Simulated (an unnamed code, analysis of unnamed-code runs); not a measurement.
**MgSc2S4 (Fd-3m), nudged elastic band: Be_i hop between interstitial places (q = 0)**

How high is the barrier when Be changes place in MgSc2S4 (Fd-3m)? The case: Be_i hop between interstitial places, charge 0, in a cell of 56 host atoms with 1 Be put in.

Calculated with the unnamed code; plane-wave PAW DFT, PBEsol; nudged elastic band between two relaxed defect structures.

This is a report of a sequence of runs, with most program output left out.

In doubt: the saddle or end points were not verified (step 9), which bears on barriers.

## 1. The starting structure

The cell holds 57 atoms: 8 Mg, 16 Sc, 32 S and 1 Be. Cell: a = 10.581 Å, b = 10.581 Å, c = 10.581 Å, α = 90.0°, β = 90.0°, γ = 90.0°. It derives from MgSc2S4 (space group Fd-3m). Nearest the centre at fractional (0.125, 0.246, 0.004): Be57 at 1.32 Å, S49 at 1.88 Å, S53 at 1.88 Å, Sc21 at 1.93 Å, Mg1 at 2.92 Å, Mg5 at 2.92 Å, S29 at 3.21 Å, S43 at 3.21 Å.

The cell's shortest repeat is 10.6 Å.

## 2. Relaxation of the start point, charge 0

The ends come first: from an unrelaxed start the top is counted from too high an energy, and the barrier comes out too low. Small random displacements break the symmetry of the ideal sites, so that the defect can distort if it gains by it.

File q0.start/input.yaml:

```yaml
crystal:
  lattice:
    - [10.5807131, 0.0, 0.0]
    - [0.0, 10.5807131, 0.0]
    - [0.0, 0.0, 10.5807131]
  atoms:
    - { symbol: Mg, position: [0.0, 0.0, 0.0] }
    - { symbol: Mg, position: [0.0, 0.5, 0.5] }
    - { symbol: Mg, position: [0.5, 0.0, 0.5] }
    - { symbol: Mg, position: [0.5, 0.5, 0.0] }
    - { symbol: Mg, position: [0.25, 0.25, 0.25] }
    - { symbol: Mg, position: [0.25, 0.75, 0.75] }
    - { symbol: Mg, position: [0.75, 0.25, 0.75] }
    - { symbol: Mg, position: [0.75, 0.75, 0.25] }
[... 45 atom lines left out ...]
    - { symbol: S, position: [0.11691721, 0.88308279, 0.61691721] }
    - { symbol: S, position: [0.61691721, 0.38308279, 0.61691721] }
    - { symbol: S, position: [0.61691721, 0.88308279, 0.11691721] }
    - { symbol: Be, position: [0.25, 0.25, 0.007651] }
basis:
  ecutwfc: 420
  xc_grid: 2
hamiltonian:
  xc: pbesol
kpoints:
  mp_grid: { grid: [1, 1, 1], shift: [0.25, 0.25, 0.25] }
scf:
  occupations: { method: fixed }
  max_iter: 150
output:
  forces: true
relax:
  f_tol: 0.02
  max_steps: 70
  random_displacement: { amplitude: 0.03, seed: 3855 }
```

Run with:

```bash
$ dft run input.yaml --threads 32 --pin off --max-ram 84787MiB --backend cuda --events-out ev --progress --plain --runs-dir out --max-vram 78GiB
```

Elapsed: 4.1 s, on 1 × NVIDIA GB200 with 32 threads of Arm Neoverse V2, shared host; peak memory 1.4 GiB; 17 s of CPU time.

Step by step:

```csv
step,energy less that of the first step (eV),largest force component (eV/Å)
1,0.0000,1.8472
2,-1.5294,0.4971
3,-1.7499,0.5812
4,-1.8021,0.2301
5,-1.8286,0.1404
6,-1.8311,0.0856
7,-1.8321,0.0124
8,-1.8321,0.0124
```

The atoms that moved most (Å, from the sites as typed, ahead of the random displacement):

```csv
atom,dx,dy,dz,length
Sc17,0.160,-0.166,-0.200,0.305
Sc21,-0.166,0.159,-0.201,0.305
Mg5,-0.006,-0.005,0.223,0.224
S53,0.113,-0.123,-0.087,0.188
S25,-0.123,0.113,-0.087,0.188
S29,-0.086,-0.086,0.119,0.170
S49,0.085,0.086,0.105,0.160
S45,-0.009,0.019,-0.103,0.105
```

Neighbours of Be57 at the end:

```csv
atom,distance (Å)
S25,2.102
S53,2.102
S29,2.148
S49,2.150
Sc17,2.658
Sc21,2.659
Mg5,2.762
Mg1,3.728
Mg4,3.742
```

Numbers from this step:

```
free energy                                                                                       : -77586.2434 eV
r.m.s. move of the farther half of the atoms                                                      : 0.04091 Å
largest move from the ideal geometry of this structure, a common shift of the far atoms taken out : 0.3098 Å
```

The relaxation gained 1.832 eV and ended with a largest force component of 0.012 eV/Å.

## 3. Relaxation of the end point, charge 0

The end point is relaxed in the same cell and settings, so that the two energies compare. Atoms more than 3.2 Å from the middle of the hop start where the first relaxation left them, the nearer ones on or close to their ideal places, with small random displacements.

File q0.end/input.yaml:

```yaml
crystal:
  lattice:
    - [10.5807131, 0.0, 0.0]
    - [0.0, 10.5807131, 0.0]
    - [0.0, 0.0, 10.5807131]
  atoms:
    - { symbol: Mg, position: [0.0, 0.0, 0.0] }
    - { symbol: Mg, position: [-0.00507118, 0.50461612, 0.49638773] }
[... 2 atom lines left out ...]
    - { symbol: Mg, position: [0.25, 0.25, 0.25] }
[... 9 atom lines left out ...]
    - { symbol: Sc, position: [0.87355778, 0.37122435, 0.12462734] }
[... 1 atom line left out ...]
    - { symbol: Sc, position: [0.38967046, 0.10879825, 0.85538576] }
[... 3 atom lines left out ...]
    - { symbol: Sc, position: [0.125, 0.375, 0.875] }
[... 3 atom lines left out ...]
    - { symbol: S, position: [0.37104296, 0.12708084, 0.1079947] }
[... 3 atom lines left out ...]
    - { symbol: S, position: [0.35840739, 0.35831121, 0.87752792] }
[... 5 atom lines left out ...]
    - { symbol: S, position: [0.86594473, 0.13099999, 0.13300576] }
[... 7 atom lines left out ...]
    - { symbol: S, position: [0.87625136, 0.38243569, 0.88186876] }
[... 5 atom lines left out ...]
    - { symbol: S, position: [0.13308279, 0.13308279, 0.86691721] }
[... 3 atom lines left out ...]
    - { symbol: S, position: [0.11691721, 0.38308279, 0.11691721] }
[... 3 atom lines left out ...]
    - { symbol: Be, position: [0.0, 0.2423, 0.0] }
basis:
  ecutwfc: 420
  xc_grid: 2
hamiltonian:
  xc: pbesol
kpoints:
  mp_grid: { grid: [1, 1, 1], shift: [0.25, 0.25, 0.25] }
scf:
  occupations: { method: fixed }
  max_iter: 150
output:
  forces: true
relax:
  f_tol: 0.02
  max_steps: 70
  random_displacement: { amplitude: 0.01, seed: 3855 }
```

The job ended after 6.7 s (1 × NVIDIA GB200 with 32 threads; peak memory 1.3 GiB).

Step by step:

```csv
step,energy less that of the first step (eV),largest force component (eV/Å)
1,0.0000,1.9504
2,-1.7922,0.5374
3,-2.0691,0.4734
4,-2.0805,0.2037
5,-2.1187,0.6285
6,-2.1606,0.0472
7,-2.1606,0.0473
8,-2.1625,0.0179
```

The atoms that moved most (Å, from the sites as typed, ahead of the random displacement):

```csv
atom,dx,dy,dz,length
Sc15,-0.150,0.235,0.162,0.322
Sc17,-0.149,0.161,0.234,0.321
Sc21,0.162,0.194,-0.169,0.304
Mg1,0.000,-0.225,-0.003,0.225
S43,0.153,-0.118,0.090,0.213
S29,0.152,0.090,-0.117,0.212
S35,0.129,0.105,-0.120,0.205
S25,0.128,-0.122,0.103,0.205
```

Neighbours of Be57 at the end:

```csv
atom,distance (Å)
S49,2.103
S35,2.103
S43,2.146
S53,2.146
Sc15,2.657
Sc21,2.657
Mg1,2.763
Mg5,3.726
Mg7,3.742
```

Read from the output:

* free energy: -77586.2432 eV
* r.m.s. move of the farther half of the atoms: 0.04101 Å
* largest move from the ideal geometry of this structure, a common shift of the far atoms taken out: 0.3121 Å

The relaxation gained 2.163 eV and ended with a largest force component of 0.018 eV/Å. The end lies within 1 meV of the start.

## 4. Nudged elastic band, charge 0

5 movable images are laid between the ends on a pair-potential path, which keeps atoms from colliding in the first guess. Each image feels the true force across the path and a spring force along it. The highest image is set to climb to the top of the path.

This step: plane-wave PAW DFT, PBEsol; nudged elastic band between two relaxed defect structures.

File q0.neb/input.yaml:

```yaml
crystal:
  lattice:
    - [10.5807131, 0.0, 0.0]
    - [0.0, 10.5807131, 0.0]
    - [0.0, 0.0, 10.5807131]
  atoms:
    - { symbol: Mg, position: [0.00065465, 0.00065114, 0.00156127] }
    - { symbol: Mg, position: [-0.0046455, 0.50513563, 0.49690614] }
    - { symbol: Mg, position: [0.50513096, -0.00464631, 0.49690914] }
    - { symbol: Mg, position: [0.4997077, 0.49970815, 0.00098911] }
    - { symbol: Mg, position: [0.24947163, 0.24950285, 0.27096562] }
    - { symbol: Mg, position: [0.24990826, 0.74999457, 0.74549419] }
    - { symbol: Mg, position: [0.7500092, 0.249911, 0.74549083] }
    - { symbol: Mg, position: [0.75007687, 0.75008243, 0.24806296] }
    - { symbol: Sc, position: [0.1254536, 0.12545108, 0.62470125] }
    - { symbol: Sc, position: [0.12832778, 0.62610806, 0.12415883] }
    - { symbol: Sc, position: [0.62609668, 0.12831855, 0.12414015] }
    - { symbol: Sc, position: [0.62556993, 0.62556049, 0.62599563] }
    - { symbol: Sc, position: [0.37550378, 0.37550341, 0.6245178] }
    - { symbol: Sc, position: [0.37173246, 0.8739715, 0.12516822] }
    - { symbol: Sc, position: [0.87398346, 0.37174386, 0.12514575] }
    - { symbol: Sc, position: [0.87445699, 0.8744576, 0.62639328] }
    - { symbol: Sc, position: [0.39009614, 0.10931776, 0.85590417] }
    - { symbol: Sc, position: [0.37711002, 0.62796829, 0.375536] }
    - { symbol: Sc, position: [0.87145477, 0.12330968, 0.37602874] }
    - { symbol: Sc, position: [0.87261598, 0.62723779, 0.87911082] }
    - { symbol: Sc, position: [0.10932458, 0.39007122, 0.85587988] }
    - { symbol: Sc, position: [0.12330626, 0.87148064, 0.37606553] }
    - { symbol: Sc, position: [0.62798427, 0.37710653, 0.37553593] }
    - { symbol: Sc, position: [0.62724367, 0.87260845, 0.87910391] }
    - { symbol: S, position: [0.37146864, 0.12760035, 0.10851311] }
    - { symbol: S, position: [0.38323855, 0.61561192, 0.6183964] }
    - { symbol: S, position: [0.88475226, 0.11646406, 0.61866334] }
    - { symbol: S, position: [0.88668371, 0.61312416, 0.1207807] }
    - { symbol: S, position: [0.35883307, 0.35883072, 0.87804633] }
    - { symbol: S, position: [0.36589176, 0.86959457, 0.36604267] }
    - { symbol: S, position: [0.86961322, 0.36590645, 0.36602581] }
    - { symbol: S, position: [0.868148, 0.86813791, 0.87004226] }
    - { symbol: S, position: [0.36871692, 0.13224949, 0.62319899] }
    - { symbol: S, position: [0.36879683, 0.6338975, 0.13265945] }
    - { symbol: S, position: [0.86637041, 0.1315195, 0.13352417] }
    - { symbol: S, position: [0.86720746, 0.63317351, 0.63649666] }
    - { symbol: S, position: [0.11334218, 0.11336109, 0.38524925] }
    - { symbol: S, position: [0.11639654, 0.6227832, 0.88201855] }
    - { symbol: S, position: [0.6228086, 0.11640377, 0.88200616] }
    - { symbol: S, position: [0.61845048, 0.61843937, 0.38398178] }
    - { symbol: S, position: [0.38577273, 0.38575779, 0.38504871] }
    - { symbol: S, position: [0.38296648, 0.87667019, 0.88240689] }
    - { symbol: S, position: [0.87667704, 0.3829552, 0.88238717] }
    - { symbol: S, position: [0.88130036, 0.88131644, 0.38431128] }
    - { symbol: S, position: [0.13224596, 0.36870911, 0.62317918] }
    - { symbol: S, position: [0.13150394, 0.86638398, 0.13355266] }
    - { symbol: S, position: [0.63391122, 0.36879716, 0.13266455] }
    - { symbol: S, position: [0.63318074, 0.86721147, 0.63649467] }
    - { symbol: S, position: [0.14115555, 0.14117177, 0.87671627] }
    - { symbol: S, position: [0.13506596, 0.63041983, 0.3654931] }
    - { symbol: S, position: [0.63039796, 0.13507328, 0.36548536] }
    - { symbol: S, position: [0.63223713, 0.63223403, 0.86931804] }
    - { symbol: S, position: [0.12758764, 0.37146545, 0.10849156] }
    - { symbol: S, position: [0.1164599, 0.88475813, 0.61867895] }
    - { symbol: S, position: [0.61562091, 0.38322923, 0.61840002] }
    - { symbol: S, position: [0.61310921, 0.88667197, 0.12076976] }
    - { symbol: Be, position: [0.24971722, 0.24970277, 0.00988973] }
basis:
  ecutwfc: 420
  xc_grid: 2
hamiltonian:
  xc: pbesol
kpoints:
  mp_grid: { grid: [1, 1, 1], shift: [0.25, 0.25, 0.25] }
scf:
  occupations: { method: fixed }
  max_iter: 150
output:
  forces: true
neb:
  images: 5
  f_tol: 0.04
  climbing: true
  initial_path: idpp
  max_iterations: 45
  order_check: false
  final_atoms:
    - { symbol: Mg, position: [0.00124034, -0.01928425, 0.0014886] }
    - { symbol: Mg, position: [0.00090983, 0.50585327, 0.50100804] }
[... 2 atom lines left out ...]
    - { symbol: Mg, position: [0.2501229, 0.24952448, 0.25026069] }
[... 9 atom lines left out ...]
    - { symbol: Sc, position: [0.86062452, 0.3954062, 0.14170809] }
[... 1 atom line left out ...]
    - { symbol: Sc, position: [0.37681783, 0.12602753, 0.87927051] }
[... 3 atom lines left out ...]
    - { symbol: Sc, position: [0.14159971, 0.39538243, 0.86078185] }
[... 3 atom lines left out ...]
    - { symbol: S, position: [0.38437254, 0.11756334, 0.11949137] }
[... 3 atom lines left out ...]
    - { symbol: S, position: [0.37405337, 0.3688182, 0.86818607] }
[... 5 atom lines left out ...]
    - { symbol: S, position: [0.87938759, 0.1429103, 0.1234042] }
[... 7 atom lines left out ...]
    - { symbol: S, position: [0.8919574, 0.37329356, 0.89215001] }
[... 5 atom lines left out ...]
    - { symbol: S, position: [0.12320141, 0.14294783, 0.87959951] }
[... 3 atom lines left out ...]
    - { symbol: S, position: [0.10963135, 0.37456699, 0.1098355] }
[... 3 atom lines left out ...]
    - { symbol: Be, position: [0.00117817, 0.24182201, 0.0013517] }
```

The job ended after 11 s (1 × NVIDIA GB200 with 32 threads; peak memory 2 GiB).

Images along the path:

```csv
image,path (Å),energy (eV),"Be57: x, y, z (Å)"
0,0.000,0.0000,"2.642, 2.642, 0.105"
1,0.608,0.1719,"2.297, 2.327, 0.296"
2,1.215,0.3590,"1.869, 2.059, 0.500"
3,1.823,0.7579,"1.326, 2.063, 0.594"
4,2.431,0.3576,"0.783, 2.156, 0.596"
5,3.039,0.1713,"0.355, 2.362, 0.328"
6,3.646,0.0002,"0.012, 2.559, 0.014"
```

Read from the output:

* free energy: -77585.4855 eV
* barrier forward: 0.7579 eV
* barrier backward: 0.7578 eV
* end less start: 1.58e-4 eV
* hop length: 2.633 Å

Track of the atom that was set to move:

```csv
image,x (Å),y (Å),z (Å),nearest neighbour,distance (Å)
0,2.642,2.642,0.105,S,2.102
1,2.297,2.327,0.296,S,2.044
2,1.869,2.059,0.5,S,2.002
3,1.326,2.063,0.594,S,1.995
4,0.783,2.156,0.596,S,2.003
5,0.355,2.362,0.328,S,2.044
6,0.012,2.559,0.014,S,2.103
```

The band met its tolerance of 0.04 eV/Å after 5 iterations, with image 3 on top (the start counts as 0). Be57, which moves farthest between the ends, has 4 S at 2.10 to 2.15 Å nearest at the start and 2 S at 2.00 Å at the top.

## 5. Single point at the start point, PBEsol, denser k-mesh

Three single points on a mesh of more k-points (start, top, end) test the sampling. The start is shown; top and end are run alike.

This step: plane-wave PAW DFT, PBEsol; single point of a defect supercell on a structure of the PBEsol path.

File q0.start.mesh/input.yaml:

```yaml
crystal:
  lattice:
    - [10.5807131, 0.0, 0.0]
    - [0.0, 10.5807131, 0.0]
    - [0.0, 0.0, 10.5807131]
  atoms:
    - { symbol: Mg, position: [0.00065465, 0.00065114, 0.00156127] }
    - { symbol: Mg, position: [-0.0046455, 0.50513563, 0.49690614] }
[... 2 atom lines left out ...]
    - { symbol: Mg, position: [0.24947163, 0.24950285, 0.27096562] }
[... 9 atom lines left out ...]
    - { symbol: Sc, position: [0.87398346, 0.37174386, 0.12514575] }
[... 1 atom line left out ...]
    - { symbol: Sc, position: [0.39009614, 0.10931776, 0.85590417] }
[... 3 atom lines left out ...]
    - { symbol: Sc, position: [0.10932458, 0.39007122, 0.85587988] }
[... 3 atom lines left out ...]
    - { symbol: S, position: [0.37146864, 0.12760035, 0.10851311] }
[... 3 atom lines left out ...]
    - { symbol: S, position: [0.35883307, 0.35883072, 0.87804633] }
[... 5 atom lines left out ...]
    - { symbol: S, position: [0.86637041, 0.1315195, 0.13352417] }
[... 7 atom lines left out ...]
    - { symbol: S, position: [0.87667704, 0.3829552, 0.88238717] }
[... 5 atom lines left out ...]
    - { symbol: S, position: [0.14115555, 0.14117177, 0.87671627] }
[... 3 atom lines left out ...]
    - { symbol: S, position: [0.12758764, 0.37146545, 0.10849156] }
[... 3 atom lines left out ...]
    - { symbol: Be, position: [0.24971722, 0.24970277, 0.00988973] }
basis:
  ecutwfc: 420
  xc_grid: 2
hamiltonian:
  xc: pbesol
kpoints:
  mp_grid: { grid: [2, 2, 2], shift: [0.5, 0.5, 0.5] }
scf:
  occupations: { method: fixed }
  max_iter: 150
output:
  forces: true
  eigenvalues: true
checkpoint:
  write: "../q0.start.mesh.run"
  compress: false
  write_wavefunctions: false
  write_every: 100000
```

Run time: 1.6 s. Hardware: 1 × NVIDIA GB200 with 32 threads; peak memory 1.2 GiB.

This step gave:

* free energy: -77586.2209 eV

## 6. Barrier from single points, PBEsol, denser k-mesh

Analysis of the runs above: barrier from PBEsol single points on the PBEsol path.

It gives:

- barrier forward: 0.8286 eV
- barrier backward: 0.8284 eV
- end less start: 1.84e-4 eV

This gives 0.829 eV against the band's 0.758 eV (backward 0.828 against 0.758 eV). This mesh holds only the band's own point and its sign variants, so it tests the average over those and no finer sampling.

## 7. Single point at the start point, LDA

Three single points with LDA show how much the barrier depends on that choice; lattice and path are kept. The start is shown; top and end are run alike.

This step: plane-wave PAW DFT, LDA; single point of a defect supercell on a structure of the PBEsol path.

q0.start.lda/input.yaml, as its differences from q0.start.mesh/input.yaml of step 5:

```diff
@@ -34,5 +34,5 @@
 hamiltonian:
-  xc: pbesol
+  xc: lda
 kpoints:
-  mp_grid: { grid: [2, 2, 2], shift: [0.5, 0.5, 0.5] }
+  mp_grid: { grid: [1, 1, 1], shift: [0.25, 0.25, 0.25] }
 scf:
@@ -44,3 +44,3 @@
 checkpoint:
-  write: "../q0.start.mesh.run"
+  write: "../q0.start.lda.run"
   compress: false
```

It took 2.4 s on 1 × NVIDIA GB200 with 32 threads; peak memory 1.3 GiB; 4.1 s of CPU time.

Numbers from this step:

```yaml
free_energy: -76652.6055 eV
```

## 8. Barrier from single points, LDA

Analysis of the runs above: barrier from LDA single points on the PBEsol path.

It gives:

```yaml
barrier_forward: 0.7977 eV
barrier_backward: 0.7979 eV
end_less_start: -2.84e-4 eV
```

This gives 0.798 eV against the band's 0.758 eV.

## 9. Band with another choice: wide smearing

A wide smearing tests how much the barrier leans on the occupations.

This step: plane-wave PAW DFT, PBEsol; nudged elastic band between two relaxed defect structures.

q0.try0/input.yaml, as its differences from q0.neb/input.yaml of step 4:

```diff
@@ -71,3 +71,3 @@
 scf:
-  occupations: { method: fixed }
+  occupations: { method: gaussian, width: 0.2 }
   max_iter: 150
@@ -80,3 +80,3 @@
   initial_path: idpp
-  max_iterations: 45
+  max_iterations: 30
   order_check: false
```

The job ended after 20 s (1 × NVIDIA GB200 with 32 threads; peak memory 2.1 GiB).

The run converged with other settings, drawn as a test and not checked for convergence; the results below rest on the first set.

What was changed: wide smearing.

Its highest image lies 0.85 eV above the start; the sound band gave 0.76 eV.

## 10. Summary of results

| Item | Value |
| --- | --- |
| barrier forward | 0.76 eV |
| barrier backward | 0.76 eV |
| end less start | 0.00 eV |
| hop length | 2.63 Å |
| band iterations, as the log counts them | 5 |
| barrier from single points, PBEsol, denser k-mesh | 0.83 eV |
| barrier from single points, LDA | 0.80 eV |

What this shows: The top of the band lies 0.76 eV above the start and 0.76 eV above the end, which are alike in energy and neighbours. On the mesh of more k-points the top lies 0.83 eV above the start and 0.83 eV above the end, so the band's own sampling is not converged. At the top Be57 stands 2.00 Å from its nearest S, 0.11 Å closer than at the start. Across functionals on this path (PBEsol 0.758 and LDA 0.798 eV) the forward values spread by 0.040 eV. The order of the top as a saddle was not checked for all atoms, so a bent path could be lower. Limits: one k-point off the zone centre stands for the whole zone.

[Logs are printed without paths, hosts, clocks, repeated set-up lines and the standing remarks that a program may print on its own settings, such as how far it seeks lower states.]

[Hosts, paths, dates, database ids (printed as entryN), source tags and the programs' standing remarks are cut or masked in the printed files.]
